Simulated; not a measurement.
# Polarisability and absorbance of two-dimensional Si (model structure), part 2 of 2

A sheet has no bulk dielectric constant, so the results for Si (model structure) are given per area. The structure is a model built here, which may or may not match a known phase.

DFT, PBE, plane-wave PAW, default files, scalar-relativistic, independent-particle optical response without local fields.

So far. Step 3 (Ground state and bands): There are states at the Fermi level within the smearing, so the occupations stay smeared and the carriers get a Drude term.

### Step 4. Spectrum

The spectrum is a sum over vertical transitions between filled and empty bands at the fixed density, so many empty bands are needed.

This step: DFT, PBE, plane-wave PAW, default files, scalar-relativistic, independent-particle optical response without local fields.

input.yaml reads:

```yaml
crystal:
  lattice:
    - [3.8683149093, 3.2e-09, 0.0]
    - [1.9341574519, 3.3500589829, 0.0]
    - [0.0, 0.0, 15.45]
  atoms:
    - { symbol: Si, position: [0.0, 0.0, 0.4853466039] }
    - { symbol: Si, position: [0.3333333333, 0.3333333333, 0.5146533961] }
kpoints:
  mp_grid: { grid: [11, 11, 1] }
scf:
  occupations: { method: fermi_dirac, width: 0.05 }
hamiltonian:
  xc: pbe
  pseudopotentials: { kind: paw }
output:
  optics:
    e_range: [0, 20]
    de: 0.05
    sigma: 0.15
    drude_damping: 0.05
    nscf_kmesh: { grid: [18, 18, 1] }
    bands: { spectra_wanted_up_to: 20 }
```

Started as:

```console
$ dft run input.yaml --threads 4 --pin off --max-ram 8192MiB --backend cpu --events-out ev --progress --plain --runs-dir out
```

Numbers of over 12 decimals in the logs are rounded to 6 here.

Log:

```text
[...]
Crystal: 2 atoms, lattice volume = 200.218 Å³
Basis set: ecut = 420 eV, 3939 PW (Γ)
Bands: 8, of which v1, the nominal top of the filled ones, is band 4 counted from 1 (3 counted from 0)
Symmetry: 12 space group operations
[...]
k-points: 16 of 121
[...]
SCF iter   1: F=—  HF=-1270.336414 eV  |F-HF|=—  |Δ(HF+E_count)|=         —  Δρ=7.75e-4  dr2=1.73e-3  ethr=1.77e-3  ⟨swp⟩=8.0  Hψ=1398  notcnv=0
[...]
SCF iter   8: F=-1270.341546 eV  HF=-1270.341546 eV  |F-HF|=2.27e-13  |Δ(HF+E_count)|=  1.86e-11  Δρ=2.28e-8  dr2=1.32e-12  ethr=1.00e-12  ⟨swp⟩=3.6  Hψ=497  notcnv=0
SCF 1 converged in 8 iterations: F = -1270.341546 eV  dr2 = 1.32e-12
[...]
WARN: output.optics: on 2 of the rows wanted, those up to 20.000 eV, the energy-loss function is not bounded in the bands left out, and is left empty along some axis. In full: what the bands over the 70 summed would add to eps1, eps2 and the energy-loss function is held between a lower and an upper bound (4 Lanczos steps). eps1, eps2 and their loss function (loss_summed_bands) are given on every row as the summed ban [...]
SCF converged after 8 iterations
Free energy (F): -1270.341546 eV
[...]
Internal energy: -1270.341390 eV  (E = F + TS)
E sigma→0 (E₀):  -1270.341468 eV
Entropy (-TS):   -0.000156 eV (-0.078 meV/atom)
Fermi energy:    -2.385317 eV
[...]
--- Band table (eV; the first three rows and the last of 16) ---
[...]
```

It took 17 s on 4 threads of Intel Xeon Platinum 8488C (Sapphire Rapids), shared host; peak memory 1.1 GiB.

Numbers from this step:

```
strongest absorbance peak                           : 3.850 eV
peak absorbance                                     : 25.93 %
bands summed                                        : 70
spectra valid up to                                 : 26.69 eV
program's estimate of the k-sum error in Im epsilon : 0.04 %
electrons in the f-sum                              : 7.183
```

The absorbance of the free sheet, E ∥ x or y has structure finer than the step of the table below, so its rows give means over 0.5 eV, whole bins alone (the curve runs from 0.3 to 20 eV). Peaks (eV: height): 1.65: 8.87, 3.85: 25.9.

The absorbance of the free sheet, E ∥ x or y by photon energy; means over each step:

photon energy (eV), absorbance of the free sheet, E ∥ x or y (%) and a bar:
```
      1.0        3.5 #####
      1.5        7.0 ##########
      2.0        4.1 ######
      2.5        1.6 ##
      3.0        1.6 ##
      3.5        9.4 #############
      4.0       20.9 ##############################
      4.5       12.6 ##################
      5.0        8.2 ############
      5.5        5.8 ########
      6.0        4.4 ######
      6.5        3.8 #####
      7.0        2.6 ####
      7.5        2.1 ###
      8.0        1.7 ##
      8.5        1.4 ##
      9.0        1.1 #
      9.5        1.1 #
     10.0        1.0 #
     10.5        0.8 #
     11.0        0.7 #
     11.5        0.8 #
     12.0        0.7 #
     12.5        0.6 #
     13.0        0.6 #
     13.5        0.5 #
     14.0        0.4 
     14.5        0.4 
     15.0        0.4 
     15.5        0.4 
     16.0        0.3 
     16.5        0.3 
     17.0        0.2 
     17.5        0.2 
     18.0        0.2 
     18.5        0.2 
     19.0        0.2 
     19.5        0.2
```

The Im polarisability per area, E ∥ x or y has structure finer than the step of the table below, so its rows give means over 0.5 eV, whole bins alone (the curve runs from 0.3 to 20 eV). Peaks (eV: height): 1.60: 9.39, 3.85: 14.8.

Im polarisability per area, E ∥ x or y against photon energy; means over each step:

| photon energy (eV) | Im polarisability per area, E ∥ x or y (Å) |
| --- | --- |
| 1.0 | 5.75 |
| 1.5 | 7.88 |
| 2.0 | 3.49 |
| 2.5 | 1.02 |
| 3.0 | 0.821 |
| 3.5 | 4.85 |
| 4.0 | 10.8 |
| 4.5 | 5.11 |
| 5.0 | 2.85 |
| 5.5 | 1.77 |
| 6.0 | 1.22 |
| 6.5 | 0.971 |
| 7.0 | 0.599 |
| 7.5 | 0.450 |
| 8.0 | 0.341 |
| 8.5 | 0.266 |
| 9.0 | 0.199 |
| 9.5 | 0.183 |
| 10.0 | 0.166 |
| 10.5 | 0.128 |
| 11.0 | 0.102 |
| 11.5 | 0.112 |
| 12.0 | 0.0975 |
| 12.5 | 0.0789 |
| 13.0 | 0.0705 |
| 13.5 | 0.0598 |
| 14.0 | 0.0500 |
| 14.5 | 0.0414 |
| 15.0 | 0.0416 |
| 15.5 | 0.0413 |
| 16.0 | 0.0303 |
| 16.5 | 0.0264 |
| 17.0 | 0.0217 |
| 17.5 | 0.0207 |
| 18.0 | 0.0169 |
| 18.5 | 0.0163 |
| 19.0 | 0.0144 |
| 19.5 | 0.0133 |

Table of Re polarisability per area, E ∥ x or y by photon energy:

```
photon energy (eV)  Re polarisability per area, E ∥ x or y (Å)
               0.5                                        4.69
               1.0                                        4.51
               1.5                                        3.84
               2.0                                       -1.66
               2.5                                       0.926
               3.0                                        3.57
               3.5                                        8.06
               4.0                                       -3.57
               4.5                                       -3.88
               5.0                                       -3.33
               5.5                                       -2.67
               6.0                                       -2.15
               6.5                                       -1.97
               7.0                                       -1.63
               7.5                                       -1.37
               8.0                                       -1.15
               8.5                                       -1.03
               9.0                                      -0.870
               9.5                                      -0.759
              10.0                                      -0.697
              10.5                                      -0.640
              11.0                                      -0.548
              11.5                                      -0.499
              12.0                                      -0.481
              12.5                                      -0.435
              13.0                                      -0.401
              13.5                                      -0.384
              14.0                                      -0.348
              14.5                                      -0.322
              15.0                                      -0.293
              15.5                                      -0.284
              16.0                                      -0.270
              16.5                                      -0.247
              17.0                                      -0.233
              17.5                                      -0.222
              18.0                                      -0.204
              18.5                                      -0.194
              19.0                                      -0.184
              19.5                                      -0.173
              20.0                                      -0.166
```

### Step 5. Outcome

| Property | Result |
| --- | --- |
| gap on the path | 0 eV |
| strongest absorbance peak | 3.85 eV |
| peak absorbance | 25.9 % |

At this level (PBE, independent particles) the Si sheet is metallic or nearly so and absorbs 2.2 % of green light at normal incidence. In the base run the highest peak of the absorbance, the carriers’ rise at the lowest energies apart, is 25.9 % of normally incident light, at 3.85 eV (E ∥ x, up to 20 eV). The carriers' damping of 0.05 eV is typed, not computed; it shapes the response at the lowest energies. In the base run the cell is 15.4 Å high, and the in-plane polarisability is (ε − 1) times that height over 4π; a run in another cell uses its own height. The bands touch at points that the ground state's mesh misses, so this is a semimetal, and its carriers come from the smearing. The Fermi-Dirac width of 0.05 eV acts as an electron temperature of 580 K in the carriers' term.

[Logs are printed without paths, hosts, clocks, repeated set-up lines and the standing remarks that a program may print on its own settings, such as how far it seeks lower states.]

[Hosts, paths, dates, database ids (printed as entryN), source tags and the programs' standing remarks are cut or masked in the printed files.]
